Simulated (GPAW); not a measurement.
LiF (Griceite), treated twice.

```xyz
2
Lattice="0.0000 2.0140 2.0140 2.0140 0.0000 2.0140 2.0140 2.0140 0.0000" Properties=species:S:1:pos:R:3 pbc="T T T"
Li    0.0000    0.0000    0.0000
F     2.0140    2.0140    2.0140
```

The cell and positions come from the Crystallography Open Database and are kept as given unless a step says otherwise.

The first (GPAW, G0W0 on PBE, PAW, 6×6×6 mesh, 68 bands, screening to 150 eV, Godby-Needs plasmon pole) moved the gap on the mesh from 9.07 eV to 13.26 eV.

**Question.** What gap does the second give (GPAW, G0W0 on PBE, extrapolated in the cutoff, PAW, 6×6×6 mesh, screening to 250 eV, Godby-Needs plasmon pole)?

13.56 eV, that is +0.30 eV from the first. 

These stock PAW sets were not made for GW.

In the G0W0, extrapolated in the cutoff run levels were corrected at 1 k point alone, so a gap called «on the mesh» is the least over those, and an edge elsewhere would be missed.

Measured cost of this study's runs, whether or not they are used above (GPAW, PBE, LiF, 2 atoms, cutoff 600 eV), all on 4 MPI ranks of Arm Neoverse V1, shared host:

| run | k-mesh | bands | screening cutoff | frequencies | wall time |
| --- | --- | --- | --- | --- | --- |
| SCF | 10×10×10 | – | – | – | 5.2 s |
| states at fixed density | 6×6×6 | 156 | – | – | 5 s |
| G0W0 | 6×6×6 | 68 | 150 eV | plasmon pole | 27 s |
| G0W0 | 6×6×6 | – | 250 eV | plasmon pole | 1.8 min |

Each time is that of one step. Some steps read the files of earlier runs, which need not all be listed here.

[Paths, hosts, dates, memory and timing lines, banners, echoed tables and standing remarks are left out of the program output.]

[Logs are printed without paths, hosts, clocks, repeated set-up lines and the standing remarks that a program may print on its own settings, such as how far it seeks lower states.]

[Runs of the session that timed out or met a known fault of the program may be left out.]

[Hosts, paths, dates, database ids (printed as entryN), source tags and the programs' standing remarks are cut or masked in the printed files.]
